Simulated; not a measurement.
# Charge state −1 of Li_Sb in Li5SbO5 (C2/m), part 2 of 2

One charge state (−1) of a antisite in Li5SbO5 (C2/m), run in a cell of 88 host atoms with 1 Sb taken out and 1 Li put in.

Plane-wave PAW DFT, PBEsol; relaxation and single points of a defect supercell at fixed charge in a uniform background.

So far: The starting structure; Geometry, PBEsol.

## 3. Single point

Level of this step: plane-wave PAW DFT, PBEsol; single point of a charged defect supercell on the structure relaxed with PBEsol.

The relaxed structure is kept and the sampling changed to a 2×2×2 shifted mesh. This run also reports how far each state near the gap is spread, and the spin density at the nuclei.

The sampling is now a 2×2×2 shifted mesh.

Input file qm1_M1.point/input.yaml:

```yaml
crystal:
  checkpoint: "../qm1_M1.relax.run"
  host: checkpoint
total_charge: -1
basis:
  ecutwfc: 420
  xc_grid: 2
hamiltonian:
  xc: pbesol
kpoints:
  mp_grid: { grid: [2, 2, 2], shift: [0.5, 0.5, 0.5] }
magnetization:
  spin_polarized: true
  initial_magnetization: 1
  spin_locking: { lock_magnetization: hard }
scf:
  occupations: { method: fermi_dirac, width: 0.01 }
  max_iter: 80
output:
  forces: true
  eigenvalues: true
  charged_corrections:
    epsilon: [3.28, 3.42, 3.24]
    static_epsilon: [[14.06, 0.0, 0.71], [0.0, 11.71, 0.0], [0.71, 0.0, 10.3]]
    defect_position: [0.5, 0.5, 0.5]
  eigenstates: { localisation: true }
  populations: true
  efg: {}
checkpoint:
  read: "../qm1_M1.relax.run"
  write: "../qm1_M1.point.run"
  compress: false
  write_wavefunctions: false
  write_every: 100000
```

Started as:

```
> dft run input.yaml --threads 4 --pin off --max-ram 7536MiB --backend cpu --events-out ev --progress --plain --runs-dir out
```

Numbers of over 12 decimals in the logs are rounded to 6 here.

The program printed:

```text
[...]
crystal.checkpoint: the structure is that of <dir>, a `relax` run, at its step 17: its result, under pbesol at a charge of -1 e; 88 atoms read, 0 with a starting moment; crystal.structure_sha256 for this input is
Sb: output.efg is read without spin–orbit coupling, which moves field gradients at and beside such atoms by some per cent and up to a factor of two; PAW files take it under magnetization.noncollinear and magnetization.spin_orbit
[...]
Crystal: 88 atoms, lattice volume = 855.080 Å³
Basis set: ecut = 420 eV, 16739 PW (Γ), exchange–correlation on 144×144×160 points (8 copies of the dense FFT grid, shifted against one another)
Bands: 323, of which v1, the nominal top of the filled ones, is band 235 counted from 1 (234 counted from 0)
Symmetry: 1 space group operations
[...]
k-points: 4 of 8 (time reversal used)
[...]
Stability of the state it starts from, as read at its close in the collinear treatment: not read negative (Ritz values of 1 − χ₀K, real part plus size of imaginary part, from 0.95 to 1.1, by its mixing steps under no symmetry); [...]
Starting moments: Σ|m| = 1 μB on 88 of 88 sites; this step starts from the density that it was given
[...]
iter 1 solved again at ethr=2.36e-5 eV; its pass at ethr=3.10e-3 eV (dr2=1.11e-1 eV) is discarded
[...]
SCF iter  19: F=-75667.244513 eV  HF=-75667.244513 eV  |F-HF|=4.14e-8  |Δ(HF+E_count)|=   1.87e-8  Δρ=8.24e-7 (↑6.41e-7 ↓8.24e-7)  dr2=5.41e-8  dr2_m=8.15e-10  M=1.000 μB ∫|m|=2.704 μB  ethr=2.13e-11  ⟨swp⟩=12.2  Hψ=12073  notcnv=0
SCF 1 converged in 19 iterations: F = -75667.244513 eV  dr2 = 5.41e-8
[...]
SCF converged after 19 iterations
[...]
Magnetization: 1.0000 μB (235.0000 up, 234.0000 down)
Absolute magnetization: 2.7186 μB (∫|ρ↑−ρ↓|, with the PAW one-centre terms)
[...]
Per-site moments (μB) at R_I (Å): [(0.000224588, 0.777651), (0.000209937, 0.798497), (0.00150415, 0.790889), [... 85 left out ...]
Free energy (F): -75667.244513 eV
[...]
Internal energy: -75667.238644 eV  (E = F + TS)
E sigma→0 (E₀):  -75667.241578 eV
Entropy (-TS):   -0.005869 eV (-0.067 meV/atom)
Fermi energy:    4.722871 (↑ 4.687927, ↓ 4.988863) eV
[...]
--- Forces (eV/Å), atoms counted from 1 ---
  atom   1  Li    -0.00459276     0.00062229     0.00697600
  atom   2  Li    -0.02476812     0.00139173     0.00933761
  atom   3  Li     0.01156707    -0.00132610     0.01484534
  [... 5 atoms left out ...]
  atom   9  O     -0.05097643     0.00083693    -0.10338872
  [... 12 atoms left out ...]
  atom  22  O     -0.00475609     0.00038607    -0.02044868
  [... 18 atoms left out ...]
  atom  41  O      0.00050972     0.11333681    -0.00121960
  [... 17 atoms left out ...]
  atom  59  Li     0.02298344     0.00169284     0.02047615
  [... 3 atoms left out ...]
  atom  63  O     -0.00022040    -0.11140559     0.00133064
  [... 9 atoms left out ...]
  atom  73  O      0.00457804    -0.00109298     0.02382826
  [... 7 atoms left out ...]
  atom  81  Li    -0.01160797     0.00042241    -0.01580331
  [... 1 atom left out ...]
  atom  83  Li    -0.00055203     0.00013869     0.00035126
  [... 3 atoms left out ...]
  atom  87  O      0.05065427    -0.00179312     0.10135094
  [... 1 atom left out ...]
  max |Σ_I F_I| component: 1.79e-5 eV/Å
--- PAW observables at the nuclei: V_zz in 10²¹ V/m², potentials from the cell's mean, atoms counted from 1 ---
  [... 4 lines on atoms farther from the defect left out ...]
  atom   3  Li V_zz =    -0.053509   η = 0.4428   by run symmetry: allowed
            electrostatic potential = -169.425476 V   contact ρ = 93.145299 e/Å³   contact ρ_s (e/Å³): all electrons +0.016840, valence +0.016755
  [... 10 lines on atoms farther from the defect left out ...]
  atom   9  O  V_zz =   +11.332478   η = 0.2368   by run symmetry: allowed
[...]
atom  22  O  V_zz =   +11.621715   η = 0.2707   by run symmetry: allowed
[...]
atom  41  O  V_zz =    +3.709892   η = 0.9571   by run symmetry: allowed
[...]
atom  59  Li V_zz =    +0.166712   η = 0.9932   by run symmetry: allowed
[...]
atom  63  O  V_zz =    +3.710182   η = 0.9559   by run symmetry: allowed
[...]
atom  73  O  V_zz =   +11.623833   η = 0.2706   by run symmetry: allowed
[...]
atom  81  Li V_zz =    -0.053580   η = 0.4438   by run symmetry: allowed
[...]
atom  83  Li V_zz =    -0.115795   η = 0.0773   by run symmetry: allowed
[...]
atom  87  O  V_zz =   +11.332917   η = 0.2362   by run symmetry: allowed
[...]
--- Charged-cell corrections in eV (Makov–Payne, q = -1.000 e, ε = [3.280, 3.420, 3.240] of the electrons, [[14.060, 0.000, 0.710], [0.000, 11.710, 0.000], [0.710, 0.000, 10.300]] with the ions) ---
[...]
F Makov-Payne    = n/a  (the rows are of the electrons' constant alone; dft place-levels tells what screens the charge)
[...]
--- Band table (eV; the first three rows and the last of 8) ---
[...]
[... further k-points left out ...]
--- Löwdin populations: 88 sites ---
  site symbol       q [e]    m [muB]
     0     Li      2.2649     0.0003
     1     Li      2.2484     0.0006
     2     Li      2.2684    -0.0003
  [... 5 atoms left out ...]
     8      O      6.9856     0.4013
  [... 12 atoms left out ...]
    21      O      7.0142     0.4220
  [... 18 atoms left out ...]
    40      O      6.9225    -0.2258
  [... 17 atoms left out ...]
    58     Li      2.2697    -0.0003
  [... 3 atoms left out ...]
    62      O      6.9226    -0.2257
  [... 9 atoms left out ...]
    72      O      7.0142     0.4221
  [... 7 atoms left out ...]
    80     Li      2.2684    -0.0003
  [... 1 atom left out ...]
    82     Li      2.2708    -0.0093
  [... 3 atoms left out ...]
    86      O      6.9857     0.4015
  [... 1 atom left out ...]
  spilling = 0.009627 (of n_electrons = 469.000000)
```

The job ended after 5.7 min (4 threads of Arm Neoverse V2, shared host; peak memory 5.6 GiB; 21 min of CPU time).

Under PBEsol at a 2×2×2 shifted mesh the largest force component on this structure is 0.11 eV/Å, so it isn't at rest in these settings.

From eigenstates.tsv, first k-point; energies on the run's zero. The participation number counts the atoms that a state is spread over, of 88; bands count from 0.

```tsv
spin	band	energy (eV)	occupation	participation	largest share on	share
down	228	4.424	1.00	18.5	O19	0.12
down	229	4.436	1.00	25.3	O41	0.07
down	230	4.602	1.00	11.7	O73	0.17
down	231	4.660	1.00	12.9	O22	0.14
down	232	4.665	1.00	8.3	O41	0.17
down	233	4.750	1.00	10.7	O22	0.15
down	234	5.213	0.00	6.1	O9	0.20
down	235	5.264	0.00	6.8	O22	0.19
down	236	8.114	0.00	43.6	Sb28	0.06
down	237	8.449	0.00	29.6	Sb39	0.07
down	238	8.593	0.00	33.3	Sb28	0.07
up	228	4.324	1.00	32.4	O9	0.06
up	229	4.336	1.00	30.9	O54	0.06
up	230	4.378	1.00	29.8	O73	0.06
up	231	4.416	1.00	9.9	O19	0.17
up	232	4.458	1.00	31.0	O66	0.06
up	233	4.591	1.00	13.9	O22	0.12
up	234	4.699	0.24	13.0	O41	0.14
up	235	4.883	0.00	7.3	O41	0.23
up	236	8.104	0.00	43.0	Sb28	0.06
up	237	8.441	0.00	29.7	Sb39	0.07
up	238	8.590	0.00	33.5	Sb28	0.07
```

Valence electrons by atom (Löwdin), nearest atoms first, with the excess over far atoms of the same element, which can also hold differences between inequivalent host sites (the log counts sites from 0):

```tsv
atom	distance from the centre (Å)	electrons	excess
Li83	0.01	2.271	0.010
O9	1.99	6.986	-0.046
O87	2.00	6.986	-0.046
O22	2.04	7.014	-0.017
O73	2.05	7.014	-0.017
O63	2.06	6.923	-0.109
O41	2.08	6.923	-0.109
Li3	2.51	2.268	0.008
```

The largest moments in the atoms' spheres: O73 0.34, O22 0.34, O87 0.33, O9 0.33, O41 -0.19, O63 -0.19 μB.

## 4. Results

```yaml
charge: −1
total_moment: 1.00 μB, locked in the input
energy_gained_in_the_first_finished_relaxation_of_this_state_as_set_up: 2.41 eV, from the randomly displaced start
largest_displacement_from_the_ideal_sites: 0.35 Å
neighbours_of_li83: O 1.99, O 1.99, O 2.05, O 2.05, O 2.07, O 2.07 Å
move_of_li83_off_its_site: 0.00 Å
states_at_the_filling_edge: filled in part
largest_moment_in_an_atom_s_sphere: 0.34 μB on O73; 3 others come within a tenth of that
```

What this shows: At charge −1 the cell relaxes by 2.41 eV from its start (a figure that depends in part on that start) in its first finished relaxation; after the last one (PBEsol) atoms stand up to 0.35 Å from the ideal sites. The energy fell by 2.409 eV from the randomly displaced start; against the sites as typed, O19 ends farthest off, by 0.35 Å, once the mean shift is taken out. Under PBEsol at a 2×2×2 shifted mesh, some levels at the filling edge are filled in part, under a smearing of 0.01 eV. Keep in mind: the images are only 8.1 Å apart; PBEsol makes the gap too small and tends to spread out bound carriers; spin–orbit coupling, which can matter with heavy atoms, is left out; force components of up to 0.11 eV/Å remain in a run at the final settings.

[Logs are printed without paths, hosts, clocks, repeated set-up lines and the standing remarks that a program may print on its own settings, such as how far it seeks lower states.]

[Hosts, paths, dates, database ids (printed as entryN), source tags and the programs' standing remarks are cut or masked in the printed files.]

[A defect's name tells the site on which it was built; relaxed atoms can leave that site.]

[For some hosts the program warned that the k-mesh of the response run may be too coarse for force constants and the static dielectric constant; such warnings are not shown here.]
